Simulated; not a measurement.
# The hydrogen on a lattice site H_C in SiC (F-43m) at charge +2, part 2 of 2

Wanted: the geometry of H_C at charge +2 in SiC (F-43m), and the states that it brings. We take a cell of 54 host atoms with 1 C taken out and 1 H put in.

Plane-wave PAW DFT, r2SCAN; relaxation and single points of a defect supercell at fixed charge in a uniform background.

So far: The structure; Relaxing the atoms, r2SCAN.

**2. Relaxing the atoms, r2SCAN (continued)**

Level of this step: plane-wave PAW DFT, r2SCAN; relaxation of all atoms of a defect supercell at fixed charge in a uniform background; PAW set soft_1.

The steps of the relaxation:

| step | energy less that of the first step (eV) | largest force component (eV/Å) |
| --- | --- | --- |
| 1 | 0.0000 | 2.5737 |
| 2 | -2.1577 | 1.2874 |
| 3 | -2.6560 | 0.1111 |
| 4 | -2.6602 | 0.0514 |
| 5 | -2.6644 | 0.0688 |
| 6 | -2.6719 | 0.0865 |
| 7 | -2.6816 | 0.0911 |
| 8 | -2.6788 | 0.1861 |
| 9 | -2.6933 | 0.1303 |
| 10 | -2.7120 | 0.2730 |
| 11 | -2.7532 | 0.3638 |
| 12 | -2.8041 | 0.2438 |
| 13 | -2.8330 | 0.0707 |
| 14 | -2.8330 | 0.1130 |
| 15 | -2.8330 | 0.0708 |
| 16 | -2.8330 | 0.1129 |
| 17 | -2.8346 | 0.0230 |
| 18 | -2.8342 | 0.0445 |
| 19 | -2.8348 | 0.0044 |

Relaxation steps 8, 14, 16, 18 were tried and not accepted.

The atoms that moved most (Å, from the sites as typed, ahead of the random displacement, the mean shift of all atoms taken out):

| atom | dx | dy | dz | length |
| --- | --- | --- | --- | --- |
| H28 | 0.003 | 0.646 | 0.000 | 0.646 |
| Si27 | -0.097 | -0.171 | -0.097 | 0.220 |
| Si33 | 0.094 | -0.168 | 0.094 | 0.214 |
| Si29 | 0.070 | 0.131 | -0.069 | 0.164 |
| Si45 | -0.069 | 0.131 | 0.070 | 0.164 |
| Si15 | 0.003 | -0.046 | -0.003 | 0.047 |
| Si31 | -0.003 | -0.046 | 0.004 | 0.047 |
| C12 | -0.027 | -0.009 | 0.027 | 0.039 |

The largest force component ends at 0.0044 eV/Å, within the tolerance of 0.02 eV/Å. The energy fell by 2.83 eV, counted from the randomly displaced start.

Neighbours of H28 at the end:

| atom | distance (Å) |
| --- | --- |
| Si29 | 1.735 |
| Si45 | 1.738 |
| Si33 | 2.532 |
| Si27 | 2.541 |
| C30 | 2.670 |
| C46 | 2.671 |
| C24 | 2.671 |
| C40 | 2.673 |

**3. Single point on the relaxed structure**

This run also reports how far each state near the gap is spread, and the spin density at the nuclei.

qp2_M1.point/input.yaml reads:

```yaml
crystal:
  checkpoint: "../qp2_M1.relax.run"
  host: checkpoint
total_charge: 2
basis:
  ecutwfc: 500
  xc_grid: 2
hamiltonian:
  xc: r2scan
  pseudopotentials: { kind: paw, paw: { folder: soft_1 } }
kpoints:
  mp_grid: { grid: [2, 2, 2], shift: [0.5, 0.5, 0.5] }
magnetization:
  spin_polarized: true
  initial_magnetization: 1
  spin_locking: { lock_magnetization: hard }
scf:
  occupations: { method: fixed }
  max_iter: 100
output:
  forces: true
  eigenvalues: true
  charged_corrections:
    epsilon: 7.06
    static_epsilon: 10.43
    defect_position: [0.416667, 0.416667, 0.416667]
  eigenstates: { localisation: true }
  populations: true
  efg: {}
checkpoint:
  read: "../qp2_M1.relax.run"
  write: "../qp2_M1.point.run"
  compress: false
  write_wavefunctions: false
  write_every: 100000
```

Command:

```sh
> dft run input.yaml --threads 4 --pin off --max-ram 7536MiB --backend cpu --events-out ev --progress --plain --runs-dir out
```

Numbers of over 12 decimals in the logs are rounded to 6 here.

The program printed:

```text
[...]
crystal.checkpoint: the structure is that of <dir>, a `relax` run, at its step 19: its result, under r2scan at a charge of 2 e; 54 atoms read, 0 with a starting moment; crystal.structure_sha256 for this input is
[...]
Crystal: 54 atoms, lattice volume = 558.142 Å³
Basis set: ecut = 500 eV, 14163 PW (Γ), exchange–correlation on 144×144×144 points (8 copies of the dense FFT grid, shifted against one another)
Bands: 160, of which v1, the nominal top of the filled ones, is band 106 counted from 1 (105 counted from 0)
Symmetry: 1 space group operations
[...]
k-points: 4 of 8 (time reversal used)
[...]
Stability of the state it starts from, as read at its close in the collinear treatment: not read, because the mixer in use, unlike msr1, does not test its closes by its own steps (another_mixer); its run was given moments
Starting moments: Σ|m| = 1 μB on 54 of 54 sites; this step starts from the density that it was given
[...]
SCF iter   1: F=—  HF=-23846.580701 eV  |F-HF|=—  |Δ(HF+E_count)|=         —  Δρ=4.96e-7 (↑4.96e-7 ↓4.52e-7)  dr2=4.98e-9  dr2_τ=2.07e-11  dr2_m=2.70e-11  M=1.000 μB ∫|m|=1.110 μB  β_m=1.20  ethr=7.48e-12  ⟨swp⟩=3.5  Hψ=2990  notcnv=0
[...]
SCF iter   2: F=-23846.580701 eV  HF=-23846.580701 eV  |F-HF|=6.48e-10  |Δ(HF+E_count)|=  7.89e-10  Δρ=3.63e-7 (↑3.63e-7 ↓3.54e-7)  dr2=2.87e-9  dr2_τ=1.14e-11  dr2_m=1.27e-12  M=1.000 μB ∫|m|=1.110 μB  ethr=2.36e-12  ⟨swp⟩=2.0  Hψ=1911  notcnv=0
SCF 1 converged in 2 iterations: F = -23846.580701 eV  dr2 = 2.87e-9
[...]
this state was not tested for a lower state beside it, because the mixer in use, unlike msr1, does not test its closes by its own steps (another_mixer; see scf.mixing.algorithm and scf.lower_state_search)
SCF converged after 2 iterations
Magnetization: 1.0000 μB (106.0000 up, 105.0000 down)
Absolute magnetization: 1.1142 μB (∫|ρ↑−ρ↓|, with the PAW one-centre terms)
[...]
Per-site moments (μB) at R_I (Å): [(9.570895283054901e-5, 0.776768), (0.000511888, 0.774209), (0.00542881, 0.775531), [... 51 left out ...]
Free energy (F): -23846.580701 eV
[...]
Internal energy: -23846.580701 eV  (E = F + TS)
E sigma→0 (E₀):  -23846.580701 eV
Fermi energy:    10.358191 (↑ 10.358191, ↓ 9.035630) eV
[...]
--- Forces (eV/Å), atoms counted from 1 ---
  atom   1  Si    -0.00049933     0.00001141     0.00004755
  atom   2  C      0.00009341    -0.00009655    -0.00000341
  [... 9 atoms left out ...]
  atom  12  C      0.00149686    -0.00034777     0.00030983
  [... 9 atoms left out ...]
  atom  22  C     -0.00134926    -0.00036827    -0.00183484
  [... 4 atoms left out ...]
  atom  27  Si     0.00375008    -0.00215668     0.00249002
  atom  28  H     -0.00292463    -0.00235254     0.00094753
  atom  29  Si     0.00150148     0.00327402    -0.00138421
  [... 3 atoms left out ...]
  atom  33  Si    -0.00118737    -0.00093895    -0.00081771
  atom  34  C     -0.00114031    -0.00051968    -0.00155864
  [... 5 atoms left out ...]
  atom  40  C      0.00198974    -0.00079307     0.00064731
  [... 3 atoms left out ...]
  atom  44  C      0.00045579    -0.00054034     0.00120024
  atom  45  Si    -0.00050805     0.00447109     0.00153132
  [... 9 atoms left out ...]
  max |Σ_I F_I| component: 6.03e-3 eV/Å
--- PAW observables at the nuclei: V_zz in 10²¹ V/m², potentials from the cell's mean, atoms counted from 1 ---
  [... 22 lines on atoms farther from the defect left out ...]
  atom  12  C  V_zz =    +1.077296   η = 0.5316   by run symmetry: allowed
            electrostatic potential = -418.030493 V   contact ρ = 865.641416 e/Å³   contact ρ_s (e/Å³): all electrons +0.028202, valence +0.030397
  [... 18 lines on atoms farther from the defect left out ...]
  atom  22  C  V_zz =    +1.068058   η = 0.6430   by run symmetry: allowed
[...]
atom  27  Si V_zz =    +8.388462   η = 0.1382   by run symmetry: allowed
[...]
atom  28  H  V_zz =    +0.999211   η = 0.0921   by run symmetry: allowed
[...]
atom  29  Si V_zz =    +8.638379   η = 0.1562   by run symmetry: allowed
[...]
atom  33  Si V_zz =    +8.270148   η = 0.1528   by run symmetry: allowed
[...]
atom  34  C  V_zz =    +1.072142   η = 0.6381   by run symmetry: allowed
[...]
atom  40  C  V_zz =    -0.471431   η = 0.8936   by run symmetry: allowed
[...]
atom  44  C  V_zz =    +1.079295   η = 0.5310   by run symmetry: allowed
[...]
atom  45  Si V_zz =    +8.688366   η = 0.1547   by run symmetry: allowed
[...]
--- Charged-cell corrections in eV (Makov–Payne, q = +2.000 e, ε = 7.060 of the electrons, 10.430 with the ions) ---
[...]
E_corr1          = +1.430985  (monopole, q²α_M/2εL)
  F Makov-Payne    = n/a  (the rows are of the electrons' constant alone; dft place-levels tells what screens the charge)
[...]
--- Band table (eV; the first three rows and the last of 8) ---
[...]
[... further k-points left out ...]
--- Löwdin populations: 54 sites ---
  site symbol       q [e]    m [muB]
     0     Si      2.9202    -0.0001
     1      C      4.9560     0.0012
  [... 9 atoms left out ...]
    11      C      4.9281     0.0056
  [... 9 atoms left out ...]
    21      C      4.9259    -0.0053
  [... 4 atoms left out ...]
    26     Si      3.0603     0.3078
    27      H      1.1299     0.0250
    28     Si      2.9714     0.0478
  [... 3 atoms left out ...]
    32     Si      3.0657     0.3201
    33      C      4.9262    -0.0044
  [... 5 atoms left out ...]
    39      C      4.9420     0.0109
  [... 3 atoms left out ...]
    43      C      4.9281     0.0056
    44     Si      2.9709     0.0476
  [... 9 atoms left out ...]
  spilling = 0.010111 (of n_electrons = 211.000000)
```

Wall time 37 s (4 threads of Intel Xeon Platinum 8259CL at 2.50GHz (Skylake/Cascade Lake), shared host); peak memory 2.7 GiB.

States next to the filling edge at the first k-point, on the run's own zero (eigenstates.tsv). The participation number counts the atoms that a state is spread over, of 54; bands count from 0.

| spin | band | energy (eV) | occupation | participation | largest share on | share |
| --- | --- | --- | --- | --- | --- | --- |
| down | 99 | 8.370 | 1.00 | 37.8 | C12 | 0.04 |
| down | 100 | 8.450 | 1.00 | 32.0 | C54 | 0.06 |
| down | 101 | 8.504 | 1.00 | 37.6 | C18 | 0.05 |
| down | 102 | 8.535 | 1.00 | 37.9 | C42 | 0.05 |
| down | 103 | 9.019 | 1.00 | 31.4 | C42 | 0.05 |
| down | 104 | 9.036 | 1.00 | 32.4 | C14 | 0.05 |
| down | 105 | 11.216 | 0.00 | 11.9 | Si27 | 0.21 |
| down | 106 | 11.809 | 0.00 | 15.9 | H28 | 0.13 |
| down | 107 | 12.016 | 0.00 | 24.3 | Si33 | 0.14 |
| down | 108 | 12.253 | 0.00 | 38.5 | Si27 | 0.08 |
| down | 109 | 12.365 | 0.00 | 37.5 | Si33 | 0.08 |
| up | 100 | 8.440 | 1.00 | 31.2 | C54 | 0.06 |
| up | 101 | 8.493 | 1.00 | 37.3 | C50 | 0.05 |
| up | 102 | 8.519 | 1.00 | 37.0 | C42 | 0.06 |
| up | 103 | 9.012 | 1.00 | 31.3 | C38 | 0.05 |
| up | 104 | 9.012 | 1.00 | 31.5 | C6 | 0.05 |
| up | 105 | 10.358 | 1.00 | 11.0 | Si27 | 0.21 |
| up | 106 | 11.510 | 0.00 | 10.2 | Si33 | 0.24 |
| up | 107 | 11.687 | 0.00 | 13.6 | H28 | 0.15 |
| up | 108 | 12.124 | 0.00 | 46.2 | Si27 | 0.05 |
| up | 109 | 12.185 | 0.00 | 49.5 | H28 | 0.03 |
| up | 110 | 12.345 | 0.00 | 46.5 | H28 | 0.05 |

Under r2SCAN at the first k-point of a 2×2×2 shifted mesh, the highest filled state is spin up, spread over 11 of 54 atoms, and the lowest empty one, 0.86 eV above it, is spin down, spread over 12 of 54 atoms.

Löwdin populations of the atoms near the centre, and their excess over far atoms of the same element, which can also hold differences between inequivalent host sites (the log counts sites from 0):

| atom | distance from the centre (Å) | electrons | excess |
| --- | --- | --- | --- |
| H28 | 0.65 | 1.130 | - |
| Si45 | 2.04 | 2.971 | 0.051 |
| Si29 | 2.05 | 2.971 | 0.052 |
| Si33 | 2.09 | 3.066 | 0.146 |
| Si27 | 2.10 | 3.060 | 0.141 |
| C44 | 3.04 | 4.928 | -0.028 |
| C12 | 3.05 | 4.928 | -0.028 |
| C22 | 3.05 | 4.926 | -0.030 |

The largest moments in the atoms' spheres: Si33 0.05, Si27 0.05, H28 0.05, C26 0.02, C10 0.02, C32 0.01 μB.

Contact couplings A = (2/3) μ0 ge μB gN μN ρs / (2S h), for each element's most abundant magnetic isotope:

| atom | isotope | distance from the centre (Å) | contact spin density (e/Å³) | A (MHz) |
| --- | --- | --- | --- | --- |
| Si33 | 29Si | 2.09 | 1.27 | -167.1 |
| Si27 | 29Si | 2.10 | 1.20 | -157.6 |
| H28 | 1H | 0.65 | 0.147 | 97.5 |
| Si29 | 29Si | 2.05 | 0.490 | -64.5 |
| Si45 | 29Si | 2.04 | 0.487 | -64.1 |
| Si21 | 29Si | 4.75 | 0.372 | -49.0 |
| Si3 | 29Si | 4.74 | 0.275 | -36.2 |
| Si19 | 29Si | 4.74 | 0.275 | -36.2 |
| Si25 | 29Si | 4.75 | 0.259 | -34.1 |
| Si9 | 29Si | 4.74 | 0.259 | -34.1 |

From the caveats of place-levels on the r2SCAN run of this state at a 2×2×2 shifted mesh, each cut to its opening words:

- charge +2 (1 μB): it parts from the run at its places by a charge that spreads by about 1.5 Å along one vector (1.3 Å or more is wide), by its potential at epsilon 7.06, taken [...]
- charge +2 (1 μB): its alignment with the host at atomic sites is doubtful: the mean over the far sites moves by -0.2450 eV from their farther parts to their nearer, more than [...]
- charge +2 (1 μB): flagged: stability check not made

**4. Results**

| Quantity | Value |
| --- | --- |
| charge | +2 |
| total moment | 1.00 μB, locked in the input |
| energy gained in the first finished relaxation of this state as set up | 2.83 eV, from the randomly displaced start |
| largest displacement from the ideal sites | 0.65 Å |
| neighbours of H28 | Si 1.73, Si 1.74, Si 2.53, Si 2.54, C 2.67, C 2.67, C 2.67, C 2.67 Å |
| correction by place-levels, image charge and alignment (r2SCAN) | 0.50 eV |
| move of H28 off its site | 0.65 Å |
| highest filled state at the first k-point | spin up, spread over 11 of 54 atoms |
| lowest empty state at the first k-point | 0.86 eV above it, spin down, spread over 12 of 54 atoms |
| largest contact hyperfine coupling | -167 MHz (29Si, Si33) |

What this shows: At charge +2 the cell relaxes by 2.83 eV from its start (a figure that depends in part on that start) in its first finished relaxation; after the last one (r2SCAN) atoms stand up to 0.65 Å from the ideal sites; at the first k-point the highest filled state is spread over 11 of 54 atoms and the lowest empty one lies 0.86 eV above it. place-levels (r2SCAN) holds charge +2 at 1 μB, and puts (+3/+2) at 0.38 eV and (+2/+1) at 0.48 eV above the valence top, with a gap of 1.71 eV. The energy fell by 2.835 eV from the randomly displaced start; against the sites as typed, H28 ends farthest off, by 0.65 Å, once the mean shift is taken out. H28 ends 0.65 Å from where it was put, so the defect's name tells the start alone. Against a neutral run at the same places, place-levels reads the difference in charge as wide (1.51 Å where it is widest against the cell, wide from 1.31 Å); the carrier so read can be that of either run. Limits: r2SCAN makes the gap too small and tends to spread out bound carriers.

[Logs are printed without paths, hosts, clocks, repeated set-up lines and the standing remarks that a program may print on its own settings, such as how far it seeks lower states.]

[Hosts, paths, dates, database ids (printed as entryN), source tags and the programs' standing remarks are cut or masked in the printed files.]

[A defect's name tells the site on which it was built; relaxed atoms can leave that site.]

[For some hosts the program warned that the k-mesh of the response run may be too coarse for force constants and the static dielectric constant; such warnings are not shown here.]
